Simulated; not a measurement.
**S_i (6-fold void) in MgSc2S4 (Fd-3m), charge 0**

Wanted: the geometry of S_i (6-fold void) at charge 0 in MgSc2S4 (Fd-3m), and the states that it brings. We take a cell of 56 host atoms with 1 S put in.

Calculated with an electronic-structure code; plane-wave PAW DFT, PBEsol and LDA; relaxation and single points of a defect supercell.

### 1. Set-up

The cell holds 57 atoms: 8 Mg, 16 Sc and 33 S. Cell: a = 10.581 Å, b = 10.581 Å, c = 10.581 Å, α = 90.0°, β = 90.0°, γ = 90.0°. It derives from MgSc2S4 (space group Fd-3m). Nearest the centre at fractional (0.250, 0.250, 0.008): S57 at 0.00 Å, S49 at 2.30 Å, S29 at 2.30 Å, S25 at 2.30 Å, S53 at 2.30 Å, Sc21 at 2.34 Å, Sc17 at 2.34 Å, Mg5 at 2.56 Å.

Known beforehand: the electronic dielectric constant, 6.61, and the static one, 15.67, from a response run on this crystal (DFPT, PBEsol) at that run's own cell.

The cell's shortest repeat is 10.6 Å.

### 2. Relaxation, PBEsol

Each atom starts 0.05 Å or so off its site in a random direction: a symmetric start keeps its symmetry, and would miss off-centre moves and Jahn–Teller distortions. Forces are taken at one point at (¼, ¼, ¼).

q0.relax/input.yaml reads:

```yaml
crystal:
  lattice:
    - [10.58071308, 0.0, 0.0]
    - [0.0, 10.58071308, 0.0]
    - [0.0, 0.0, 10.58071308]
  atoms:
    - { symbol: Mg, position: [0.0, 0.0, 0.0] }
    - { symbol: Mg, position: [0.0, 0.5, 0.5] }
    - { symbol: Mg, position: [0.5, 0.0, 0.5] }
    - { symbol: Mg, position: [0.5, 0.5, 0.0] }
    - { symbol: Mg, position: [0.25, 0.25, 0.25] }
    - { symbol: Mg, position: [0.25, 0.75, 0.75] }
    - { symbol: Mg, position: [0.75, 0.25, 0.75] }
    - { symbol: Mg, position: [0.75, 0.75, 0.25] }
    - { symbol: Sc, position: [0.125, 0.125, 0.625] }
    - { symbol: Sc, position: [0.125, 0.625, 0.125] }
    - { symbol: Sc, position: [0.625, 0.125, 0.125] }
    - { symbol: Sc, position: [0.625, 0.625, 0.625] }
    - { symbol: Sc, position: [0.375, 0.375, 0.625] }
    - { symbol: Sc, position: [0.375, 0.875, 0.125] }
    - { symbol: Sc, position: [0.875, 0.375, 0.125] }
    - { symbol: Sc, position: [0.875, 0.875, 0.625] }
    - { symbol: Sc, position: [0.375, 0.125, 0.875] }
    - { symbol: Sc, position: [0.375, 0.625, 0.375] }
    - { symbol: Sc, position: [0.875, 0.125, 0.375] }
    - { symbol: Sc, position: [0.875, 0.625, 0.875] }
    - { symbol: Sc, position: [0.125, 0.375, 0.875] }
    - { symbol: Sc, position: [0.125, 0.875, 0.375] }
    - { symbol: Sc, position: [0.625, 0.375, 0.375] }
    - { symbol: Sc, position: [0.625, 0.875, 0.875] }
    - { symbol: S, position: [0.38308278, 0.11691722, 0.11691722] }
    - { symbol: S, position: [0.38308278, 0.61691722, 0.61691722] }
    - { symbol: S, position: [0.88308278, 0.11691722, 0.61691722] }
    - { symbol: S, position: [0.88308278, 0.61691722, 0.11691722] }
    - { symbol: S, position: [0.36691722, 0.36691722, 0.86691722] }
    - { symbol: S, position: [0.36691722, 0.86691722, 0.36691722] }
    - { symbol: S, position: [0.86691722, 0.36691722, 0.36691722] }
    - { symbol: S, position: [0.86691722, 0.86691722, 0.86691722] }
    - { symbol: S, position: [0.36691722, 0.13308278, 0.63308278] }
    - { symbol: S, position: [0.36691722, 0.63308278, 0.13308278] }
    - { symbol: S, position: [0.86691722, 0.13308278, 0.13308278] }
    - { symbol: S, position: [0.86691722, 0.63308278, 0.63308278] }
    - { symbol: S, position: [0.11691722, 0.11691722, 0.38308278] }
    - { symbol: S, position: [0.11691722, 0.61691722, 0.88308278] }
    - { symbol: S, position: [0.61691722, 0.11691722, 0.88308278] }
    - { symbol: S, position: [0.61691722, 0.61691722, 0.38308278] }
    - { symbol: S, position: [0.38308278, 0.38308278, 0.38308278] }
    - { symbol: S, position: [0.38308278, 0.88308278, 0.88308278] }
    - { symbol: S, position: [0.88308278, 0.38308278, 0.88308278] }
    - { symbol: S, position: [0.88308278, 0.88308278, 0.38308278] }
    - { symbol: S, position: [0.13308278, 0.36691722, 0.63308278] }
    - { symbol: S, position: [0.13308278, 0.86691722, 0.13308278] }
    - { symbol: S, position: [0.63308278, 0.36691722, 0.13308278] }
    - { symbol: S, position: [0.63308278, 0.86691722, 0.63308278] }
    - { symbol: S, position: [0.13308278, 0.13308278, 0.86691722] }
    - { symbol: S, position: [0.13308278, 0.63308278, 0.36691722] }
    - { symbol: S, position: [0.63308278, 0.13308278, 0.36691722] }
    - { symbol: S, position: [0.63308278, 0.63308278, 0.86691722] }
    - { symbol: S, position: [0.11691722, 0.38308278, 0.11691722] }
    - { symbol: S, position: [0.11691722, 0.88308278, 0.61691722] }
    - { symbol: S, position: [0.61691722, 0.38308278, 0.61691722] }
    - { symbol: S, position: [0.61691722, 0.88308278, 0.11691722] }
  supercell: [1, 1, 1]
  defects: [{ interstitial: { symbol: S, position: [0.25, 0.25, 0.007651] } }]
basis:
  ecutwfc: 420
  xc_grid: 2
hamiltonian:
  xc: pbesol
kpoints:
  mp_grid: { grid: [1, 1, 1], shift: [0.25, 0.25, 0.25] }
scf:
  occupations: { method: fixed }
  max_iter: 100
output:
  forces: true
  charged_corrections: { epsilon: 6.61, static_epsilon: 15.67 }
relax:
  f_tol: 0.02
  max_steps: 80
  random_displacement: { amplitude: 0.05, seed: 3833 }
checkpoint:
  write: "../q0.relax.run"
  compress: false
  write_wavefunctions: true
  write_every: 100000
```

Started as:

```sh
> dft run input.yaml --threads 4 --pin off --max-ram 14131MiB --backend cpu --events-out ev --progress --plain --runs-dir out
```

Numbers of over 12 decimals in the logs are rounded to 6 here.

Output:

```text
[... repeated set-up lines and file paths are left out, and long positions are rounded to six places ...]
Engine: dft, aarch64-unknown-linux-gnu
Pseudopotentials: kind: paw
Pseudopotential: Mg, paw, valence charge 10, recommended cutoff 420 eV (normal), Mg.paw
Pseudopotential: Sc, paw, valence charge 11, recommended cutoff 420 eV (normal), Sc.paw
Pseudopotential: S, paw, valence charge 6, recommended cutoff 420 eV (normal), S.paw
Functional definition: PBEsol
  exchange = pbesol_x
  correlation = pbesol_c
Crystal: 57 atoms, lattice volume = 1184.527 Å³
Basis set: ecut = 420 eV, 23031 PW (Γ), exchange–correlation on 144×144×144 points (8 copies of the dense FFT grid, shifted against one another)
Bands: 284, of which v1, the nominal top of the filled ones, is band 227 counted from 1 (226 counted from 0)
Symmetry: 1 space group operations
k-points: 1
Non-local potential: Mg, projectors of the file, l = 0: 3, l = 1: 2, l = 2: 1
Non-local potential: Sc, projectors of the file, l = 0: 3, l = 1: 2, l = 2: 3, l = 3: 1
Non-local potential: S, projectors of the file, l = 0: 2, l = 1: 2, l = 2: 2
PAW form: soft (Blöchl's): semilocal exchange-correlation on the pseudo side does not see the compensation charge
PAW frozen core: Mg, regenerated for the run's functional, and the local potential with it (the file was generated under x = pbe(κ = 0.804, μ = 0.219515), c = pbe(β = 0.066725))
PAW frozen core: Sc, regenerated for the run's functional, and the local potential with it (the file was generated under x = pbe(κ = 0.804, μ = 0.219515), c = pbe(β = 0.066725))
PAW frozen core: S, regenerated for the run's functional, and the local potential with it (the file was generated under x = pbe(κ = 0.804, μ = 0.219515), c = pbe(β = 0.066725))
PAW one-centre angular grid: Mg, 110 points (default); XC on 64 Gauss nodes
PAW one-centre angular grid: Sc, 590 points (default); XC on 64 Gauss nodes
PAW one-centre angular grid: S, 110 points (default); XC on 64 Gauss nodes
Initial density: superposition of atomic densities (neutral atoms: chi_scale 0, normalization atom), corrected by the library's trained network
Initial wavefunctions: pseudopotential atomic-orbital guess
Functional: x = pbesol(κ = 0.804, μ = 0.123457), c = pbesol(β = 0.046)
SCF iter   1: F=—  HF=-78376.125089 eV  |F-HF|=—  |Δ(HF+E_count)|=         —  Δρ=8.20e-3  dr2=1.49e0  ethr=1.77e-3  ⟨swp⟩=4.0  Hψ=887  notcnv=0  defer=53
preconditioner: auto → Resta (q_TF=auto, 2.325 Å⁻¹)  ε∞=6.2  [insulator: Δε(μ)=0.440 eV  Ē_g=7.684 eV  n_scr=250 (ndim 8)  ℏωp=17.5 eV  f_vac=0.021  ε∞_Penn≈6.2]
SCF iter   2: F=—  HF=-78375.804241 eV  |F-HF|=—  |Δ(HF+E_count)|=   3.21e-1  Δρ=3.96e-3  dr2=2.14e-1  ethr=3.29e-4  ⟨swp⟩=3.0  Hψ=437  notcnv=0  defer=55
SCF iter   3: F=—  HF=-78375.748923 eV  |F-HF|=—  |Δ(HF+E_count)|=   5.53e-2  Δρ=1.81e-3  dr2=3.81e-2  ethr=4.72e-5  ⟨swp⟩=3.0  Hψ=443  notcnv=0  defer=55
SCF iter   4: F=—  HF=-78375.746651 eV  |F-HF|=—  |Δ(HF+E_count)|=   2.27e-3  Δρ=1.68e-3  dr2=3.74e-2  ethr=8.39e-6  ⟨swp⟩=3.0  Hψ=368  notcnv=0  defer=55
SCF iter   5: F=—  HF=-78375.746670 eV  |F-HF|=—  |Δ(HF+E_count)|=   1.86e-5  Δρ=3.51e-3  dr2=1.83e-1  ethr=8.23e-6  ⟨swp⟩=3.0  Hψ=368  notcnv=0  defer=55  recentre
SCF iter   6: F=—  HF=-78375.747938 eV  |F-HF|=—  |Δ(HF+E_count)|=   1.27e-3  Δρ=1.29e-3  dr2=3.00e-2  ethr=8.23e-6  ⟨swp⟩=3.0  Hψ=368  notcnv=0  defer=55
SCF iter   7: F=—  HF=-78375.746842 eV  |F-HF|=—  |Δ(HF+E_count)|=   1.10e-3  Δρ=1.21e-3  dr2=2.38e-2  ethr=6.62e-6  ⟨swp⟩=1.0  Hψ=234  notcnv=0  defer=51
SCF iter   8: F=—  HF=-78375.745560 eV  |F-HF|=—  |Δ(HF+E_count)|=   1.28e-3  Δρ=9.60e-4  dr2=1.49e-2  ethr=5.24e-6  ⟨swp⟩=1.0  Hψ=234  notcnv=0  defer=50
SCF iter   9: F=—  HF=-78375.744276 eV  |F-HF|=—  |Δ(HF+E_count)|=   1.28e-3  Δρ=4.87e-4  dr2=3.99e-3  ethr=3.29e-6  ⟨swp⟩=2.0  Hψ=237  notcnv=0  defer=50
SCF iter  10: F=—  HF=-78375.745034 eV  |F-HF|=—  |Δ(HF+E_count)|=   7.58e-4  Δρ=8.09e-4  dr2=1.09e-2  ethr=8.79e-7  ⟨swp⟩=2.0  Hψ=416  notcnv=0  defer=51
SCF iter  11: F=—  HF=-78375.744778 eV  |F-HF|=—  |Δ(HF+E_count)|=   2.55e-4  Δρ=2.65e-4  dr2=1.17e-3  ethr=8.79e-7  ⟨swp⟩=2.0  Hψ=365  notcnv=0  defer=51
SCF iter  12: F=—  HF=-78375.744723 eV  |F-HF|=—  |Δ(HF+E_count)|=   5.52e-5  Δρ=1.44e-4  dr2=3.46e-4  ethr=2.57e-7  ⟨swp⟩=1.0  Hψ=234  notcnv=0  defer=51
SCF iter  13: F=-78375.744701 eV  HF=-78375.744703 eV  |F-HF|=2.23e-6  |Δ(HF+E_count)|=   1.98e-5  Δρ=1.25e-5  dr2=2.95e-6  ethr=2.20e-9  ⟨swp⟩=4.0  Hψ=834  notcnv=0
SCF 1 converged in 13 iterations: F = -78375.744701 eV  dr2 = 2.95e-6
  greatest PAW one-centre occupation: 1.000 electrons in one spin orbital (limit 2), on the Mg atom at site 2 (counted from 0), in its partial waves of l = 0
relax step   1: F+E_penalty+E_count = -78375.74470106 eV  Δ(F+E_penalty+E_count) = +0.000e0 eV  max|allowed force component| = 2.488e0 eV/Å  Δτ_max = 0.0000 Å  (13 SCF iters, dr2 threshold 1.00e-5 eV, accepted)
[... the SCF cycles and remarks between the steps are left out from here to the last step ...]
relax step   2: F+E_penalty+E_count = -78377.80776833 eV  Δ(F+E_penalty+E_count) = -2.063e0 eV  max|allowed force component| = 1.680e0 eV/Å  Δτ_max = 0.1975 Å  (6 SCF iters, dr2 threshold 1.00e-4 eV, accepted)
relax step   3: F+E_penalty+E_count = -78378.67515917 eV  Δ(F+E_penalty+E_count) = -8.674e-1 eV  max|allowed force component| = 1.898e0 eV/Å  Δτ_max = 0.2000 Å  (6 SCF iters, dr2 threshold 1.00e-4 eV, accepted)
relax step   4: F+E_penalty+E_count = -78379.34706429 eV  Δ(F+E_penalty+E_count) = -6.719e-1 eV  max|allowed force component| = 1.571e0 eV/Å  Δτ_max = 0.1949 Å  (5 SCF iters, dr2 threshold 1.00e-4 eV, accepted)
relax step   5: F+E_penalty+E_count = -78379.79768021 eV  Δ(F+E_penalty+E_count) = -4.506e-1 eV  max|allowed force component| = 9.235e-1 eV/Å  Δτ_max = 0.1966 Å  (5 SCF iters, dr2 threshold 1.00e-4 eV, accepted)
relax step   6: F+E_penalty+E_count = -78380.20287867 eV  Δ(F+E_penalty+E_count) = -4.052e-1 eV  max|allowed force component| = 6.073e-1 eV/Å  Δτ_max = 0.2000 Å  (5 SCF iters, dr2 threshold 1.00e-4 eV, accepted)
relax step   7: F+E_penalty+E_count = -78380.49348643 eV  Δ(F+E_penalty+E_count) = -2.906e-1 eV  max|allowed force component| = 5.182e-1 eV/Å  Δτ_max = 0.2000 Å  (5 SCF iters, dr2 threshold 1.00e-4 eV, accepted)
relax step   8: F+E_penalty+E_count = -78380.73942306 eV  Δ(F+E_penalty+E_count) = -2.459e-1 eV  max|allowed force component| = 5.327e-1 eV/Å  Δτ_max = 0.1960 Å  (5 SCF iters, dr2 threshold 1.00e-4 eV, accepted)
relax step   9: F+E_penalty+E_count = -78380.93702354 eV  Δ(F+E_penalty+E_count) = -1.976e-1 eV  max|allowed force component| = 3.341e-1 eV/Å  Δτ_max = 0.2000 Å  (5 SCF iters, dr2 threshold 1.00e-4 eV, accepted)
relax step  10: F+E_penalty+E_count = -78381.05609597 eV  Δ(F+E_penalty+E_count) = -1.191e-1 eV  max|allowed force component| = 1.598e-1 eV/Å  Δτ_max = 0.2000 Å  (6 SCF iters, dr2 threshold 4.39e-5 eV, accepted)
relax step  11: F+E_penalty+E_count = -78381.07529164 eV  Δ(F+E_penalty+E_count) = -1.920e-2 eV  max|allowed force component| = 5.783e-2 eV/Å  Δτ_max = 0.0465 Å  (6 SCF iters, dr2 threshold 5.83e-6 eV, accepted)
relax step  12: F+E_penalty+E_count = -78381.07686632 eV  Δ(F+E_penalty+E_count) = -1.575e-3 eV  max|allowed force component| = 3.908e-2 eV/Å  Δτ_max = 0.0170 Å  (6 SCF iters, dr2 threshold 4.38e-7 eV, accepted)
SCF iter   1: F=—  HF=-78381.077131 eV  |F-HF|=—  |Δ(HF+E_count)|=         —  Δρ=2.84e-4  dr2=7.56e-4  ethr=1.92e-6  ⟨swp⟩=5.0  Hψ=522  notcnv=0  defer=55
SCF iter   2: F=—  HF=-78381.077015 eV  |F-HF|=—  |Δ(HF+E_count)|=   1.16e-4  Δρ=1.47e-4  dr2=1.63e-4  ethr=1.66e-7  ⟨swp⟩=2.0  Hψ=434  notcnv=0  defer=55
SCF iter   3: F=—  HF=-78381.076998 eV  |F-HF|=—  |Δ(HF+E_count)|=   1.65e-5  Δρ=2.35e-5  dr2=6.87e-6  ethr=3.60e-8  ⟨swp⟩=2.0  Hψ=436  notcnv=0  defer=51
SCF iter   4: F=—  HF=-78381.077372 eV  |F-HF|=—  |Δ(HF+E_count)|=   3.73e-4  Δρ=7.61e-6  dr2=9.67e-7  ethr=1.51e-9  ⟨swp⟩=2.0  Hψ=451  notcnv=0  defer=51
SCF iter   5: F=—  HF=-78381.077372 eV  |F-HF|=—  |Δ(HF+E_count)|=   5.47e-8  Δρ=2.57e-6  dr2=1.22e-7  ethr=2.13e-10  ⟨swp⟩=2.0  Hψ=444  notcnv=0  defer=51
SCF iter   6: F=-78381.077372 eV  HF=-78381.077372 eV  |F-HF|=2.10e-9  |Δ(HF+E_count)|=   2.21e-8  Δρ=8.88e-7  dr2=1.75e-8  ethr=2.20e-11  ⟨swp⟩=4.0  Hψ=912  notcnv=0
SCF 13 converged in 6 iterations: F = -78381.077372 eV  dr2 = 1.75e-8
relax step  13: F+E_penalty+E_count = -78381.07737178 eV  Δ(F+E_penalty+E_count) = -5.055e-4 eV  max|allowed force component| = 7.002e-3 eV/Å  Δτ_max = 0.0092 Å  (6 SCF iters, accepted)
NSCF: frozen V_eff on 1 k-points
the band table was solved once a step of the walk had ended and its energy, with any forces and stress, was formed, with the checks that follow a solve (1215 applications of the Hamiltonian). They found nothing against the state; [...]
SCF converged after 6 iterations
Free energy (F): -78381.077372 eV
Harris-Foulkes:  -78381.077372 eV  (|F-HF|=2.10e-9)
Internal energy: -78381.077372 eV  (E = F + TS)
E sigma→0 (E₀):  -78381.077372 eV
Fermi energy:    6.120501 eV
--- Per-component energies (eV) ---
  E_band       = -5740.268119
  E_kinetic    = 8359.982439
  E_local      = -33325.861612  (includes V_loc(G=0)·N_el)
  E_nonlocal   = 3005.974358
  E_hartree    = 11861.712845
  E_xc         = -5098.406877
  E_vxc        = -5294.730306  (∫ρ·V_xc dr)
  E_paw        = -36425.916996  (= ΣΔE_a)
  E_vpaw       = -2209.060269  (= ΣTr[D̂ρ^β])
  E_aug_tail   = 0.000193  (compensation charges beyond the density's cutoff)
  E_ewald      = -26763.141347
  E_core_change = 4.579626  (= ΣΔE_core)
  E_smearing   = -0.000000  (= −TS)
  E_closure    = -0.000000  (closes the sum)
  Σ components = -78381.077372   (vs F -78381.077372, Δ=0.00e0)
--- Forces (eV/Å), atoms counted from 1 ---
  atom   1  Mg     0.00118874     0.00013381     0.00095090
  atom   2  Mg     0.00098400    -0.00074993    -0.00019455
  [... 1 atom left out ...]
  atom   4  Mg     0.00029856    -0.00096344     0.00007414
  atom   5  Mg    -0.00100691     0.00026547     0.00157785
  [... 11 atoms left out ...]
  atom  17  Sc    -0.00112075    -0.00046833     0.00005914
  [... 3 atoms left out ...]
  atom  21  Sc     0.00700266     0.00324687    -0.00336373
  [... 3 atoms left out ...]
  atom  25  S     -0.00048343     0.00027618    -0.00355518
  [... 3 atoms left out ...]
  atom  29  S     -0.00061056    -0.00318529    -0.00118676
  [... 19 atoms left out ...]
  atom  49  S     -0.00250052    -0.00195120    -0.00181719
  [... 3 atoms left out ...]
  atom  53  S     -0.00009186    -0.00076345     0.00051377
  [... 3 atoms left out ...]
  atom  57  S     -0.00288663    -0.00032511     0.00552214
  max |Σ_I F_I| component: 5.82e-5 eV/Å
--- Band table (eV) ---
  k-point 0: bands = ["-68.3437", "-68.3402", "-68.3041", "-68.3006", [... 276 left out ...] "10.2789", "10.2993", "10.3252", "10.3567"]
--- Relaxed structure (13 steps of the walk, 13 accepted, 0 SCFs on fresh bases) ---
  F+E_penalty+E_count = -78381.07737178 eV   max|allowed force component| = 7.002e-3 eV/Å
  atoms:
    - { symbol: Mg, position: [-0.001670, -0.002083, 0.000939] }
    - { symbol: Mg, position: [-0.001680, 0.497285, 0.501567] }
    [... 1 atom left out ...]
    - { symbol: Mg, position: [0.509389, 0.508694, 0.012280] }
    - { symbol: Mg, position: [0.244740, 0.247865, 0.246505] }
    [... 11 atoms left out ...]
    - { symbol: Sc, position: [0.370248, 0.101515, 0.877300] }
    [... 3 atoms left out ...]
    - { symbol: Sc, position: [0.139139, 0.377641, 0.881359] }
    [... 3 atoms left out ...]
    - { symbol: S, position: [0.380544, 0.106184, 0.124626] }
    [... 3 atoms left out ...]
    - { symbol: S, position: [0.363031, 0.464014, 0.825135] }
    [... 19 atoms left out ...]
    - { symbol: S, position: [0.130217, 0.131256, 0.867922] }
    [... 3 atoms left out ...]
    - { symbol: S, position: [0.108205, 0.385899, 0.125213] }
    [... 3 atoms left out ...]
    - { symbol: S, position: [0.363106, 0.321605, -0.032600] }
```

The job ended after 2.2 min (4 threads of Arm Neoverse V2, shared host; peak memory 2 GiB; 8.4 min of CPU time).

Relaxation path:

| step | energy less that of the first step (eV) | largest force component (eV/Å) |
| --- | --- | --- |
| 1 | 0.0000 | 2.4878 |
| 2 | -2.0631 | 1.6799 |
| 3 | -2.9305 | 1.8983 |
| 4 | -3.6024 | 1.5713 |
| 5 | -4.0530 | 0.9235 |
| 6 | -4.4582 | 0.6073 |
| 7 | -4.7488 | 0.5182 |
| 8 | -4.9947 | 0.5326 |
| 9 | -5.1923 | 0.3341 |
| 10 | -5.3114 | 0.1598 |
| 11 | -5.3306 | 0.0578 |
| 12 | -5.3322 | 0.0391 |
| 13 | -5.3327 | 0.0070 |

The atoms that moved most (Å, from the sites as typed, ahead of the random displacement, the mean shift of all atoms taken out):

| atom | dx | dy | dz | length |
| --- | --- | --- | --- | --- |
| S57 | 1.192 | 0.749 | -0.425 | 1.471 |
| S29 | -0.045 | 1.019 | -0.441 | 1.111 |
| Sc17 | -0.055 | -0.257 | 0.025 | 0.264 |
| Sc13 | -0.055 | -0.021 | -0.210 | 0.218 |
| Mg4 | 0.095 | 0.084 | 0.131 | 0.182 |
| S42 | 0.006 | -0.171 | 0.040 | 0.176 |
| Sc21 | 0.145 | 0.019 | 0.068 | 0.162 |
| S25 | -0.031 | -0.122 | 0.082 | 0.151 |

The largest force component ends at 0.0070 eV/Å, within the tolerance of 0.02 eV/Å. The energy fell by 5.33 eV, counted from the randomly displaced start.

Neighbours of S57 at the end:

| atom | distance (Å) |
| --- | --- |
| S29 | 2.130 |
| Sc17 | 2.517 |
| Mg4 | 2.557 |
| Sc21 | 2.607 |
| S25 | 2.828 |
| S53 | 3.244 |
| Mg5 | 3.301 |
| S49 | 3.352 |
| S47 | 3.401 |

(Part 1 of 2 ends here.)

[Logs are printed without paths, hosts, clocks, repeated set-up lines and the standing remarks that a program may print on its own settings, such as how far it seeks lower states.]

[Hosts, paths, dates, database ids (printed as entryN), source tags and the programs' standing remarks are cut or masked in the printed files.]

[A defect's name tells the site on which it was built; relaxed atoms can leave that site.]

[For some hosts the program warned that the k-mesh of the response run may be too coarse for force constants and the static dielectric constant; such warnings are not shown here.]
